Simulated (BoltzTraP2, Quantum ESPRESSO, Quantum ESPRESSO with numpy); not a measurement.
# AlP: polar coupling, polarons and model mobilities

Wanted: Fröhlich constants, polaron energies and a first estimate of mobilities in AlP.

Program: Quantum ESPRESSO 7.5. Level of theory: DFT PBEsol, scalar-relativistic, plane waves, PseudoDojo norm-conserving pseudopotentials. Results are calculated unless marked as measured.

The database entry behind the starting cell differs from later determinations by our own check (0.1 to 0.3 % short, probably kX units), so it need not match the best structure at ambient conditions.

**1. The structure**

Symmetry: F-43m, No. 216, cubic system. The conventional cell has a = 5.451 Å, b = 5.451 Å, c = 5.451 Å, α = 90.00°, β = 90.00°, γ = 90.00°. Nearest to Al lie 4 P at 2.36 Å. Nearest to P lie 4 Al at 2.36 Å. Farther neighbours are not listed.

**2. Ground state**

The self-consistent density of the unstrained cell, on which its band runs build.

The input, scf.in:

```
&CONTROL
  calculation = 'scf'
  prefix      = 'x'
  outdir      = './tmp'
  pseudo_dir  = './pseudo'
  tprnfor     = .true.
  tstress     = .true.
/
&SYSTEM
  ibrav       = 0
  nat         = 2
  ntyp        = 2
  ecutwfc     = 44.0
  occupations = 'fixed'
  nbnd        = 6
/
&ELECTRONS
  conv_thr         = 1.0d-12
  mixing_beta      = 0.7
  electron_maxstep = 100
/
ATOMIC_SPECIES
 Al     26.9815  Al.upf
 P      30.9738  P.upf
CELL_PARAMETERS angstrom
     0.000000000    2.725500000    2.725500000
     2.725500000    0.000000000    2.725500000
     2.725500000    2.725500000    0.000000000
ATOMIC_POSITIONS crystal
 Al     0.000000000   0.000000000   0.000000000
 P      0.750000000   0.750000000   0.750000000
K_POINTS automatic
 8 8 8 0 0 0
```

The run is started by

```console
> OMP_NUM_THREADS=1 mpirun -n 8 pw.x -nk 8 -in scf.in > scf.out
```

Log:

```text
Program PWSCF v.7.5

     This program is part of the open-source Quantum ESPRESSO suite
     for quantum simulation of materials; please cite
         "P. Giannozzi et al., J. Phys.:Condens. Matter 21 395502 (2009);
         "P. Giannozzi et al., J. Phys.:Condens. Matter 29 465901 (2017);
         "P. Giannozzi et al., J. Chem. Phys. 152 154105 (2020);
     in publications or presentations arising from this work. More details at

     Message from routine setup:
[...]
Total force =     0.000000     Total SCF correction =     0.000000

     Computing stress (Cartesian axis) and pressure

          total   stress  (Ry/bohr**3)                   (kbar)     P=        8.74
[...]
-0.00000000   0.00005943   0.00000000           -0.00        8.74        0.00
   0.00000000  -0.00000000   0.00005943            0.00       -0.00        8.74

     Writing all to output data dir ./tmp/x.save/ :
     XML data file, charge density, pseudopotentials, collected wavefunctions

   JOB DONE.
[key lines of the parts left out:]
!    total energy              =     -18.56664924 Ry
convergence has been achieved in  12 iterations
```

It took 1.4 s on 8 MPI ranks of Arm Neoverse V2, shared host; peak memory 0.08 GiB.

This step gave:

```yaml
free_energy: -252.6121 eV
energy_per_atom: -126.3061 eV
volume_per_atom: 20.25 Å³
pressure: 0.874 GPa
gap_on_the_ground_state_mesh: 1.426 eV
```

At this level the gap is 1.43 eV on the k-mesh of the self-consistent run, which can miss the band edges.

**3. Curvature at the band edges**

Central differences along 13 directions give the curvature at each extremum. Two step lengths are used, which the caption names.

The input, bands.in:

```
&CONTROL
  verbosity = 'high'
  calculation = 'bands'
  prefix      = 'x'
  outdir      = './tmp'
  pseudo_dir  = './pseudo'
/
&SYSTEM
  nbnd = 12
  ibrav       = 0
  nat         = 2
  ntyp        = 2
  ecutwfc     = 44.0
  occupations = 'fixed'
/
&ELECTRONS
  diago_full_acc = .true.
  diago_thr_init = 1.0d-9
  conv_thr         = 1.0d-12
  mixing_beta      = 0.7
  electron_maxstep = 100
/
ATOMIC_SPECIES
 Al     26.9815  Al.upf
 P      30.9738  P.upf
CELL_PARAMETERS angstrom
     0.000000000    2.725500000    2.725500000
     2.725500000    0.000000000    2.725500000
     2.725500000    2.725500000    0.000000000
ATOMIC_POSITIONS crystal
 Al     0.000000000   0.000000000   0.000000000
 P      0.750000000   0.750000000   0.750000000
K_POINTS crystal
 106
   0.000000000 -0.500000000 -0.500000000 1
   0.000000000 -0.482648928 -0.482648928 1
   0.017351072 -0.500000000 -0.482648928 1
   0.017351072 -0.482648928 -0.500000000 1
   0.012269061 -0.487730939 -0.475461879 1
  -0.012269061 -0.487730939 -0.500000000 1
   0.012269061 -0.475461879 -0.487730939 1
  -0.012269061 -0.500000000 -0.487730939 1
      [... 98 more points cut here ...]
```

The run is started by

```console
> OMP_NUM_THREADS=1 mpirun -n 8 pw.x -nk 8 -in bands.in > bands.out
```

Log:

```text
[banner, memory and clock lines left out]
Program PWSCF v.7.5

     Atomic positions and unit cell read from directory:
     ./tmp/x.save/

     Message from routine setup:
     using ibrav=0 with symmetry is DISCOURAGED, use correct ibrav instead

     G-vector sticks info

     bravais-lattice index     =            0
     lattice parameter (alat)  =       7.2838  a.u.
     unit-cell volume          =     273.2531 (a.u.)^3
     number of atoms/cell      =            2
     number of atomic types    =            2
     number of electrons       =         8.00
[...]
16.9517  17.1499  17.1499  17.7712

          k =-0.7071 0.0245-0.0000 (  1358 PWs)   bands (ev):

    -4.1543  -0.3301   2.8734   2.8761   6.4756   7.4154  15.9405  16.0189
    16.6795  17.0243  17.3337  17.9117

          k =-0.7071-0.0000 0.0245 (  1358 PWs)   bands (ev):

    -4.1543  -0.3301   2.8734   2.8761   6.4756   7.4154  15.9405  16.0189
    16.6795  17.0243  17.3337  17.9117

     [... levels at further points cut ...]
          k = 0.0106-0.0106-0.0106 (  1363 PWs)   bands (ev):

    -6.5327   4.9998   5.0223   5.0223   8.2577   9.5315   9.5348   9.5348
    13.7943  13.7943  15.1676  17.1417

     XML data file, pseudopotentials, collected wavefunctions
```

It took 2.9 s on 8 MPI ranks; peak memory 0.08 GiB.

This step gave:

| Property | Result |
| --- | --- |
| gap | 1.426 eV |
| least direct gap at the extrema | 3.215 eV |

Principal masses from central differences at 0.008 and 0.03 1/Å; none where several bands meet, where no mass tensor could be fitted or where the gap at the point is too small for a parabola; 0.04 and 0.08 1/Å away from Γ, where the plane-wave count jumps with k. Band extrema:

| band | point | k1 | k2 | k3 | valleys in the zone | degeneracy | E - E_VBM (eV) | direct gap there (eV) | m1 (m_e) | m2 (m_e) | m3 (m_e) | DOS mass of one valley (m_e) | conductivity mass (m_e) | non-parabolicity (1/eV) |
| --- | --- | --- | --- | --- | --- | --- | --- | --- | --- | --- | --- | --- | --- | --- |
| conduction | X | 0 | -0.5 | -0.5 | 3 | 1 | 1.426 | 3.562 | 0.244 | 0.244 | 0.752 | 0.356 | 0.315 | - |
| valence | Γ | 0 | 0 | 0 | 1 | 3 | 0 | 3.215 | - | - | - | - | - | - |

The refined gap is 1.426 eV, within a few meV of the value on the ground-state mesh. The valence top is threefold here, which spin–orbit coupling would split.

**4. Deformation potentials**

Levels of different cells share no zero. Differences between bands need none; single edges are taken against the potential at the nuclei.

This step: DFT PBEsol, scalar-relativistic, plane waves, PseudoDojo norm-conserving pseudopotentials (Quantum ESPRESSO with numpy post-processing).

This step gave:

* bulk modulus: 90.5 GPa
* conduction volume potential: 3.519 eV, from the electrostatic potential at the nuclei
* valence volume potential: 1.549 eV, from the electrostatic potential at the nuclei
* C11: 131.2 GPa
* C12: 69.8 GPa
* C44: 60.4 GPa
* shear deformation potential b: -1.582 eV (Bir-Pikus, valence band at Γ)
* shear deformation potential d: -5.033 eV (Bir-Pikus, valence band at Γ)
* Ξu of the X valleys: 5.256 eV, Herring-Vogt Xi_u of that conduction valley
* effective acoustic potentials: 5.16, 7.13 eV, electrons and holes, as the scattering model takes them: the volume part, with a shear part where a uniaxial potential or b and d were obtained; below cubic symmetry the r.m.s. over the strain directions that were run, each counted once
* volume deformation potential of the gap: 1.969 eV, dE_gap/dlnV
* pressure coefficient of the gap: -21.8 meV/GPa

Central differences at +-0.01; hydro per unit volume strain; trig: xy = yz = xz; mean over a degenerate set; potential at the nuclei: smooth potential under a Gaussian of 0.2 Å, mean over atoms; neither reference gives absolute potentials. Deformation, by row:

| strain | band | point | kx (Å⁻¹) | ky (Å⁻¹) | kz (Å⁻¹) | dE/d(strain), from the electrostatic potential at the nuclei (eV) | the same from the deepest semicore band (eV) | lowest branch less the mean (eV) | highest branch less the mean (eV) |
| --- | --- | --- | --- | --- | --- | --- | --- | --- | --- |
| hydro | conduction | X | -1.153 | 0 | 0 | 3.519 | - | - | - |
| hydro | valence | Γ | 0 | 0 | 0 | 1.549 | - | 0 | 0 |
| zz | conduction | X | -1.153 | 0 | 0 | 1.766 | - | - | - |
| zz | conduction | X | 0 | 0 | -1.153 | 7.023 | - | - | - |
| zz | valence | Γ | 0 | 0 | 0 | 1.551 | - | -3.164 | 1.582 |
| trig | conduction | X | -1.153 | 0 | 0 | 0.057 | - | - | - |
| trig | valence | Γ | 0 | 0 | 0 | 0.001 | - | -17.43 | 8.717 |

One per cent more volume, by uniform scaling, moves the gap of 1.43 eV by +20 meV.

**5. Zone-centre phonons and dielectric response**

The response to fields and displacements at Γ gives ε∞, the Born charges and the optical modes.

This step: DFT PBEsol, scalar-relativistic, plane waves, PseudoDojo norm-conserving pseudopotentials (Quantum ESPRESSO 7.5).

The input, ph.in:

```
phonons
&INPUTPH
  prefix = 'x'
  outdir = './tmp'
  fildyn = 'g.dyn'
  tr2_ph = 1.0d-16
  epsil  = .true.
/
0.000000000 0.000000000 0.000000000
```

scf.in is that of step 2.

The run is started by

```console
> OMP_NUM_THREADS=1 mpirun -n 8 ph.x -nk 8 -in ph.in > ph.out
```

Log:

```text
[banner, memory and clock lines left out]
Program PHONON v.7.5

     ./tmp/x.save/

     IMPORTANT: XC functional enforced from input :
     Exchange-correlation= PBESOL
                           (   1   4  10   8   0   0   0)
     Any further DFT definition will be discarded
     Please, verify this is what you really want

     G-vector sticks info

     Reading collected, re-writing distributed wavefunctions in ./tmp/

     Number and degeneracy of irreps per q-point
       N         xq(1)         xq(2)         xq(3)   N irreps
[...]
freq (    1) =      -0.213726 [THz] =      -7.129127 [cm-1]
     freq (    2) =      -0.213726 [THz] =      -7.129127 [cm-1]
     freq (    3) =      -0.213726 [THz] =      -7.129127 [cm-1]
     freq (    4) =      13.233899 [THz] =     441.435370 [cm-1]
     freq (    5) =      13.233899 [THz] =     441.435370 [cm-1]
     freq (    6) =      13.233899 [THz] =     441.435370 [cm-1]
 **************************************************************************

     Mode symmetry, T_d (-43m)  point group:

     freq (   1-   3) =         -7.1  [cm-1]   --> T_2  G_15 P_4   I+R
     freq (   4-   6) =        441.4  [cm-1]   --> T_2  G_15 P_4   I+R
```

Wall time 6.4 s (8 MPI ranks); peak memory 0.28 GiB.

Numbers from this step:

```yaml
gamma_frequencies: -7.13, -7.13, -7.13, 441.4, 441.4, 441.4 cm⁻¹ (negative: imaginary), no sum rule, no LO-TO term
gamma_symmetry: T_2 G_15 P_4 I+R, T_2 G_15 P_4 I+R, T_2 G_15 P_4 I+R, T_2 G_15 P_4 I+R, T_2 G_15 P_4 I+R, T_2 G_15 P_4 I+R
```

ε∞:

```
8.53 0.00 0.00
0.00 8.53 0.00
0.00 0.00 8.53
```

Born charge (rows field, columns displacement), before the sum rule (e), principal values of the symmetric part by kind of site:

| atom | atoms with these values | low | middle | high | mean |
| --- | --- | --- | --- | --- | --- |
| Al1 | 1 | 2.20 | 2.20 | 2.20 | 2.20 |
| P2 | 1 | -2.25 | -2.25 | -2.25 | -2.25 |

In full for Al1:

```
2.20 0.00 0.00
0.00 2.20 0.00
0.00 0.00 2.20
```

Normalised displacements of the dynamical-matrix file; no sum rule. Modes at Γ, with each element's share of the kinetic energy (negative means imaginary):

| mode | frequency (cm⁻¹) | symmetry | Al % | P % |
| --- | --- | --- | --- | --- |
| 1 | -7.1 | T_2 G_15 P_4 I+R | 47 | 53 |
| 2 | -7.1 | T_2 G_15 P_4 I+R | 47 | 53 |
| 3 | -7.1 | T_2 G_15 P_4 I+R | 47 | 53 |
| 4 | 441.4 | T_2 G_15 P_4 I+R | 53 | 47 |
| 5 | 441.4 | T_2 G_15 P_4 I+R | 53 | 47 |
| 6 | 441.4 | T_2 G_15 P_4 I+R | 53 | 47 |

Displacements in mode 4 (441.4 cm⁻¹), the largest set to 1:
```
Al1  0.22 -1.00  0.00
P2  -0.19  0.87  0.00
```

The sum of the Born charges reaches 0.05 e in its largest component instead of zero, a small numerical miss.

**6. dynmat.x**

The dynamical matrix is diagonalised with the sum rule, and the modes' dipoles give the ionic part of the static constant.

The input, dynmat.in:

```
&INPUT
  fildyn = 'g.dyn'
  asr    = 'simple'
  fileig = 'dynmat.eig'
  lperm  = .true.
/
```

The run is started by

```console
> dynmat.x -in dynmat.in > dynmat.out
```

Log:

```text
[banner, memory and clock lines left out]
Program DYNMAT v.7.5

     Reading Dynamical Matrix from file g.dyn
     ...Force constants read
     ...epsilon and Z* read
     A direction for q was not specified:TO-LO splitting will be absent

     Polarizability (A^3 units)
     multiply by 0.284900 for Clausius-Mossotti correction
        24.263589   -0.000000    0.000000
        -0.000000   24.263589   -0.000000
         0.000000   -0.000000   24.263589

     IR activities are in (D/A)^2/amu units

# mode   [cm-1]    [THz]      IR
    1     -0.00   -0.0000    0.0000
    2     -0.00   -0.0000    0.0000
    3     -0.00   -0.0000    0.0000
    4    441.49   13.2354    7.8971
    5    441.49   13.2354    7.8971
    6    441.49   13.2354    7.8971

Electronic dielectric permittivity tensor (relative, adimensional)
[...]
... with zone-center polar mode contributions
[...]
0.000000   10.664149    0.000000
         0.000000    0.000000   10.664149
```

Elapsed: 0.45 s, on 1 thread; peak memory 0.28 GiB.

Numbers from this step:

| Quantity | Value |
| --- | --- |
| frequencies | 0, 0, 0, 441.5, 441.5, 441.5 cm⁻¹ |

Unit eigenvectors of the mass-weighted matrix after the sum rule; no LO-TO term. Modes at Γ, with each element's share of the kinetic energy:

| mode | frequency (cm⁻¹) | symmetry | Al % | P % |
| --- | --- | --- | --- | --- |
| 1 | 0.0 | T_2 G_15 P_4 I+R | 47 | 53 |
| 2 | 0.0 | T_2 G_15 P_4 I+R | 47 | 53 |
| 3 | 0.0 | T_2 G_15 P_4 I+R | 47 | 53 |
| 4 | 441.5 | T_2 G_15 P_4 I+R | 53 | 47 |
| 5 | 441.5 | T_2 G_15 P_4 I+R | 53 | 47 |
| 6 | 441.5 | T_2 G_15 P_4 I+R | 53 | 47 |

Each mode apart, no LO-TO term. Lines of the infrared spectrum (strongest = 100):

| position (cm⁻¹) | lines merged | label | IR intensity, relative |
| --- | --- | --- | --- |
| 441 | 3 | T_2 G_15 P_4 I+R | 100 |

ε₀ (ions relaxed, fixed cell):

```
10.66  0.00  0.00
 0.00 10.66  0.00
 0.00  0.00 10.66
```

The highest mode in this list at Γ, 441.5 cm⁻¹, has its largest share on Al (53 % of the kinetic energy). The strongest infrared line lies at 441 cm⁻¹ (T_2 G_15 P_4 I+R).

**7. Zone-centre modes with the field of longitudinal waves**

The input, dynmat.in:

```
&INPUT
  fildyn = 'g.dyn'
  asr    = 'simple'
  fileig = 'dynmat.eig'
  q(1)   = 1.0
  q(2)   = 0.0
  q(3)   = 0.0
/
```

The run is started by

```console
> dynmat.x -in dynmat.in > dynmat.out
```

Log:

```text
[banner, memory and clock lines left out]
Program DYNMAT v.7.5

     Reading Dynamical Matrix from file g.dyn
     ...Force constants read
     ...epsilon and Z* read

     Polarizability (A^3 units)
     multiply by 0.284900 for Clausius-Mossotti correction
        24.263589   -0.000000    0.000000
        -0.000000   24.263589   -0.000000
         0.000000   -0.000000   24.263589

     IR activities are in (D/A)^2/amu units

# mode   [cm-1]    [THz]      IR
    1     -0.00   -0.0000    0.0000
    2     -0.00   -0.0000    0.0000
    3     -0.00   -0.0000    0.0000
    4    441.49   13.2354    7.8971
    5    441.49   13.2354    7.8971
    6    493.63   14.7988    7.8971
```

Wall time 0.45 s (1 thread); peak memory 0.28 GiB.

This step gave:

```yaml
frequencies: 0, 0, 0, 441.5, 441.5, 493.6 cm⁻¹
```

[end of part 1 of 2]

[Launcher and loader lines and one remark on files are left out of these logs.]

[Logs are printed without paths, hosts, clocks, repeated set-up lines and the standing remarks that a program may print on its own settings, such as how far it seeks lower states.]

[Hosts, paths, dates, database ids (printed as entryN), source tags and the programs' standing remarks are cut or masked in the printed files.]
